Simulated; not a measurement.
# Charge state +1 of H_i (bond centre, by N) in GaN (P6_3mc), part 2 of 2

How does the lattice of GaN (P6_3mc) respond to H_i (bond centre, by N) at charge +1, and which states lie at the filling edge? The model is a cell of 72 host atoms with 1 H put in.

Plane-wave PAW DFT, PBE; relaxation and single points of a defect supercell at fixed charge in a uniform background.

So far: Set-up; Relaxing the atoms, PBE.

## (3) Single point

Level of this step: plane-wave PAW DFT, PBE; single point of a charged defect supercell on the structure relaxed with PBE; PAW set soft_1.

The relaxed structure is kept and the sampling changed to a 2×2×2 shifted mesh. This run also reports how far each state near the gap is spread.

The sampling is now a 2×2×2 shifted mesh.

The input, qp1.point/input.yaml:

```yaml
crystal:
  checkpoint: "../qp1.relax_smeared.run"
  host: checkpoint
total_charge: 1
basis:
  ecutwfc: 420
  xc_grid: 2
hamiltonian:
  xc: pbe
  pseudopotentials: { kind: paw, paw: { folder: soft_1 } }
kpoints:
  mp_grid: { grid: [2, 2, 2], shift: [0.5, 0.5, 0.5] }
scf:
  occupations: { method: fermi_dirac, width: 0.01 }
  max_iter: 100
output:
  forces: true
  eigenvalues: true
  charged_corrections:
    epsilon: [5.83, 5.83, 6.02]
    static_epsilon: [10.1, 10.1, 11.19]
    defect_position: [0.5, 0.333333, 0.46875]
  eigenstates: { localisation: true }
  populations: true
  band_densities: [{ bands: [v1, v1] }, { bands: [c1, c1] }]
  write_density: true
  write_potential: true
  volumetric_format: npy
checkpoint:
  read: "../qp1.relax_smeared.run"
  write: "../qp1.point.run"
  compress: false
  write_wavefunctions: false
  write_every: 100000
```

On the command line:

```
> dft run input.yaml --threads 4 --pin off --max-ram 7536MiB --backend cpu --events-out ev --progress --plain --runs-dir out
```

Numbers of over 12 decimals in the logs are rounded to 6 here.

What it wrote:

```text
[...]
crystal.checkpoint: the structure is that of <dir>, a `relax` run, at its step 13: its result, under pbe at a charge of 1 e; 73 atoms read, 0 with a starting moment; crystal.structure_sha256 for this input is
[...]
Crystal: 73 atoms, lattice volume = 846.773 Å³
Basis set: ecut = 420 eV, 16529 PW (Γ), exchange–correlation on 144×144×144 points (8 copies of the dense FFT grid, shifted against one another)
Bands: 397, of which v1, the nominal top of the filled ones, is band 324 counted from 1 (323 counted from 0)
Symmetry: 1 space group operations
[...]
k-points: 4 of 8 (time reversal used)
[...]
iter 1 solved again at ethr=4.33e-5 eV; its pass at ethr=3.10e-3 eV (dr2=2.81e-1 eV) is discarded
[...]
SCF iter   9: F=-150070.422962 eV  HF=-150070.422962 eV  |F-HF|=1.92e-8  |Δ(HF+E_count)|=   9.38e-8  Δρ=1.82e-6  dr2=2.79e-8  ethr=1.54e-11  ⟨swp⟩=7.0  Hψ=9216  notcnv=0
SCF 1 converged in 9 iterations: F = -150070.422962 eV  dr2 = 2.79e-8
[...]
SCF converged after 9 iterations
Free energy (F): -150070.422962 eV
[...]
Internal energy: -150070.422962 eV  (E = F + TS)
E sigma→0 (E₀):  -150070.422962 eV
Fermi energy:    10.488101 eV
[...]
--- Forces (eV/Å), atoms counted from 1 ---
  atom   1  Ga     0.01684209     0.00793302    -0.00199169
  atom   2  Ga     0.02170591    -0.00756591    -0.02909064
  atom   3  N     -0.10254400    -0.00056730    -0.01388514
  [... 22 atoms left out ...]
  atom  26  Ga     0.00481898     0.02643756    -0.05375316
  atom  27  N      0.08136419     0.01083451    -0.00906041
  atom  28  N     -0.00125100    -0.02262809     0.00537730
  [... 3 atoms left out ...]
  atom  32  N     -0.00418270     0.04039093     0.00264307
  atom  33  Ga     0.00382856     0.00110523    -0.00616597
  atom  34  Ga     0.00693393    -0.02561420    -0.02295625
  atom  35  N      0.07835368     0.25383023     0.13631307
  [... 22 atoms left out ...]
  atom  58  Ga    -0.02378350    -0.04026977    -0.02974453
  [... 14 atoms left out ...]
  atom  73  H     -0.04130038    -0.30800518     0.06297808
  max |Σ_I F_I| component: 1.82e-4 eV/Å
[...]
F Makov-Payne    = n/a  (the rows are of the electrons' constant alone; dft place-levels tells what screens the charge)
[...]
--- Band table (eV) ---
[...]
[... further k-points left out ...]
--- Löwdin populations: 73 sites ---
  site symbol       q [e]
     0     Ga     12.1985
     1     Ga     12.1955
     2      N      5.7466
  [... 22 atoms left out ...]
    25     Ga     12.1899
    26      N      5.7473
    27      N      5.7570
  [... 3 atoms left out ...]
    31      N      5.7519
    32     Ga     12.1851
    33     Ga     12.1923
    34      N      5.7049
  [... 22 atoms left out ...]
    57     Ga     12.1922
  [... 14 atoms left out ...]
    72      H      0.7580
  spilling = 0.001512 (of n_electrons = 648.000000)
--- Band densities, each state counted as filled ---
  window                                       electrons  max residual (eV)  cut levels
  bands: [v1, v1]                               2.000000             1.1e-9           0
  bands: [c1, c1]                               2.000000             1.3e-4           0
```

Elapsed: 2.4 min, on 4 threads of Arm Neoverse V1, shared host; peak memory 5.5 GiB; 9.4 min of CPU time.

Under PBE at a 2×2×2 shifted mesh the largest force component on this structure is 0.31 eV/Å, so it isn't at rest in these settings.

States next to the filling edge at the first k-point, on the run's own zero (eigenstates.tsv). The participation number counts the atoms that a state is spread over, of 73; bands count from 0.

```
spin  band  energy (eV)  occupation  participation  largest share on  share
both   318        8.625        2.00           44.4               N71   0.04
both   319        8.682        2.00           41.5               N31   0.05
both   320        8.716        2.00           45.6               N44   0.04
both   321        8.733        2.00           41.1               N47   0.04
both   322        8.931        2.00           46.0               N71   0.03
both   323        8.981        2.00           43.8               N71   0.04
both   324       12.393        0.00           58.4              Ga26   0.04
both   325       12.932        0.00           14.9              Ga26   0.18
both   326       13.075        0.00           30.3              Ga26   0.13
both   327       13.260        0.00           60.9               N11   0.03
both   328       13.473        0.00           53.6              Ga30   0.04
```

Under PBE at the first k-point of a 2×2×2 shifted mesh, the highest filled state is spread over 44 of 73 atoms, and the lowest empty one, 3.41 eV above it, is spread over 58 of 73 atoms.

Löwdin populations of the atoms near the centre, and their excess over far atoms of the same element, which can also hold differences between inequivalent host sites (the log counts sites from 0):

```csv
atom,distance from the centre (Å),electrons,excess
H73,0.52,0.758,-
N35,1.26,5.705,-0.051
Ga26,1.51,12.190,-0.009
N3,2.48,5.747,-0.009
Ga58,2.51,12.192,-0.006
N27,2.51,5.747,-0.008
Ga34,2.56,12.192,-0.006
N32,2.58,5.752,-0.004
```

Smooth density of the highest filled band in the ab plane at fractional z = 0.469, through the centre, with atoms of Ga and N and H within 0.45 Å of it.

Values in units of 1e-3 Å⁻³, 13 rows by 16 columns, each cell a mean:
```
0.1 0.2 0.4 0.3 0.4 0.3 0.2 0.5 0.3 0.2 0.2 0.2 0.8 0.9 0.4 0.2
0.6 1.1 1.0 2.8 4.3 2.1 0.8 1.4 1.4 3.2 2.9 0.8 1.8 1.3 2.8 1.8
0.8 0.5 4.3 8.8 9.9 2.6 0.3 1.9 6.2 9.3 5.1 0.6 1.0 6.6 6.9 4.9
0.2 1.2 6.5 9.7 4.2 0.6 0.4 3.2 7.4 5.3 1.1 0.2 1.5 5.0 6.8 2.2
0.1 0.6 1.6 1.2 0.4 0.1 0.2 1.0 1.1 0.4 0.1 0.2 0.6 1.1 0.8 0.2
0.7 1.1 1.1 1.0 2.1 1.3 0.7 1.3 0.5 0.6 0.4 0.3 1.1 0.7 1.6 2.0
1.1 0.5 2.3 7.5 8.8 2.9 0.4 0.6 2.4 2.2 1.8 0.3 0.7 4.2 8.7 6.5
0.4 0.8 6.3 9.7 5.8 1.1 0.1 0.7 1.0 1.6 0.6 0.2 2.0 8.8 8.5 3.5
0.0 0.8 3.0 3.1 0.9 0.1 0.0 0.1 0.3 0.2 0.1 0.2 1.6 3.7 2.2 0.4
0.5 0.5 0.8 0.4 0.5 0.4 0.2 0.2 0.3 0.6 0.5 0.2 0.9 0.6 0.6 1.0
1.4 0.7 1.0 3.9 3.1 1.1 0.3 0.4 1.9 4.8 3.3 0.5 0.9 2.2 7.3 6.2
0.8 0.4 3.7 6.9 4.2 1.0 0.2 1.9 5.3 7.5 2.8 0.3 1.3 8.1 9.4 5.5
0.1 0.4 2.2 3.6 1.5 0.3 0.4 2.4 4.4 2.0 0.3 0.2 1.9 6.8 5.3 1.0
```
Columns run along a (9.7 Å), rows up along b (9.7 Å). Atoms in or near the plane, at fractional coordinates: Ga at (0.11, 0.22), N at (0.22, 0.11), Ga at (0.11, 0.55), N at (0.22, 0.44), Ga at (0.10, 0.88), N at (0.22, 0.78), N at (0.56, 0.11), Ga at (0.44, 0.56), Ga at (0.44, 0.88), N at (0.56, 0.78), Ga at (0.78, 0.22), N at (0.89, 0.11), Ga at (0.78, 0.56), N at (0.89, 0.44) and more.

Smooth density of the lowest empty band in the ab plane at fractional z = 0.469, through the centre, with atoms of Ga and N and H within 0.45 Å of it.

Ten even steps from '0' (-0.001 Å⁻³) to '9' (0.064 Å⁻³), each cell a mean:
```
000000000000000000000000000
000000000000000000000000000
000000000000000000000000000
000000110000000110000000110
000002530000002320000001330
000013310000013310000012310
000011100000011000000011100
000000000000000000000000000
000000000000000000000000000
000000000000000000000000000
000000000000000000000000000
000000110000000110000000110
000001320000002420000002320
000013310000013310000013310
000012100000000000000011100
000000000000000000000000000
000000000011221100000000000
000000000012332100000000000
000000000012321000000000000
000000231012201220000000110
000002992012017930000002331
000014950010049510000013310
000012200000022100000011100
000000000000000000000000000
```
Columns run along a (9.7 Å), rows up along b (9.7 Å). Atoms in or near the plane, at fractional coordinates: Ga at (0.11, 0.22), N at (0.22, 0.11), Ga at (0.11, 0.55), N at (0.22, 0.44), Ga at (0.10, 0.88), N at (0.22, 0.78), N at (0.56, 0.11), Ga at (0.44, 0.56), Ga at (0.44, 0.88), N at (0.56, 0.78), Ga at (0.78, 0.22), N at (0.89, 0.11), Ga at (0.78, 0.56), N at (0.89, 0.44) and more.

Valence density in the ab plane at fractional z = 0.469, through the centre, with atoms of Ga and N and H within 0.45 Å of it. It is the smooth field of the valence electrons, not physical close to the nuclei.

Ten steps, logarithmic in the rise over the least value, from '0' (0 e/Å³) to '9' (13 e/Å³), each cell a mean:
```
012343210012343200012443200
125763211125764211125874211
359963232348973333358973332
368744554358744554357644554
344345664334345664333345664
222356653212356653212356653
001345531001345431001355531
001344310001343210001344310
012443200013453210012443210
136873211137874211125874211
359973333359963333348974332
357744554357644554357744554
334345664333345654333345664
212356653211245542112356653
001345531001244310001355531
001344310001232100001344310
012443200001221000012443210
126874211112221111125874211
358973222224432222258973333
357644554346534454357644554
333346664455445664333346664
212356653333356653212356653
001355532112355531001345531
001344311011344310001343310
```
Columns run along a (9.7 Å), rows up along b (9.7 Å). Atoms in or near the plane, at fractional coordinates: Ga at (0.11, 0.22), N at (0.22, 0.11), Ga at (0.11, 0.55), N at (0.22, 0.44), Ga at (0.10, 0.88), N at (0.22, 0.78), N at (0.56, 0.11), Ga at (0.44, 0.56), Ga at (0.44, 0.88), N at (0.56, 0.78), Ga at (0.78, 0.22), N at (0.89, 0.11), Ga at (0.78, 0.56), N at (0.89, 0.44) and more.

From the caveats of place-levels on the PBE run of this state at a 2×2×2 shifted mesh, each cut to its opening words:

- charge +1: it parts from the run at its places by a charge that spreads by about 2.8 Å along one vector (1.4 Å or more is wide), by its potential at epsilon [5.83, 5.83, [...]

## (4) Outcome

- charge: +1
- total moment: none, the run has no spin polarisation
- energy gained in the first finished relaxation of this state as set up: 7.97 eV, from the start as set up
- largest displacement from the places given at the start: 0.54 Å
- neighbours of H73: N 1.01, Ga 1.89, Ga 2.20, Ga 2.40, N 2.48, Ga 2.63 Å
- highest filled state at the first k-point: spread over 44 of 73 atoms
- lowest empty state at the first k-point: 3.41 eV above it, spread over 58 of 73 atoms

What this shows: At charge +1 the cell relaxes by 7.97 eV from its start (a figure that depends in part on that start) in its first finished relaxation; after the last one (PBE) atoms stand up to 0.54 Å from the places given at the start; at the first k-point the highest filled state is spread over 44 of 73 atoms and the lowest empty one lies 3.41 eV above it. place-levels (PBE) holds charge +1 at 0 μB. The energy fell by 7.974 eV from the randomly displaced start; against the sites as typed, Ga26 ends farthest off, by 0.54 Å, once the mean shift is taken out. Against a neutral run at the same places, place-levels reads the difference in charge as wide (2.83 Å where it is widest against the cell, wide from 1.45 Å); the carrier so read can be that of either run. What this leaves open: PBE makes the gap too small and tends to spread out bound carriers; force components of up to 0.31 eV/Å remain in a run at the final settings.

[Logs are printed without paths, hosts, clocks, repeated set-up lines and the standing remarks that a program may print on its own settings, such as how far it seeks lower states.]

[Hosts, paths, dates, database ids (printed as entryN), source tags and the programs' standing remarks are cut or masked in the printed files.]

[A defect's name tells the site on which it was built; relaxed atoms can leave that site.]

[For some hosts the program warned that the k-mesh of the response run may be too coarse for force constants and the static dielectric constant; such warnings are not shown here.]
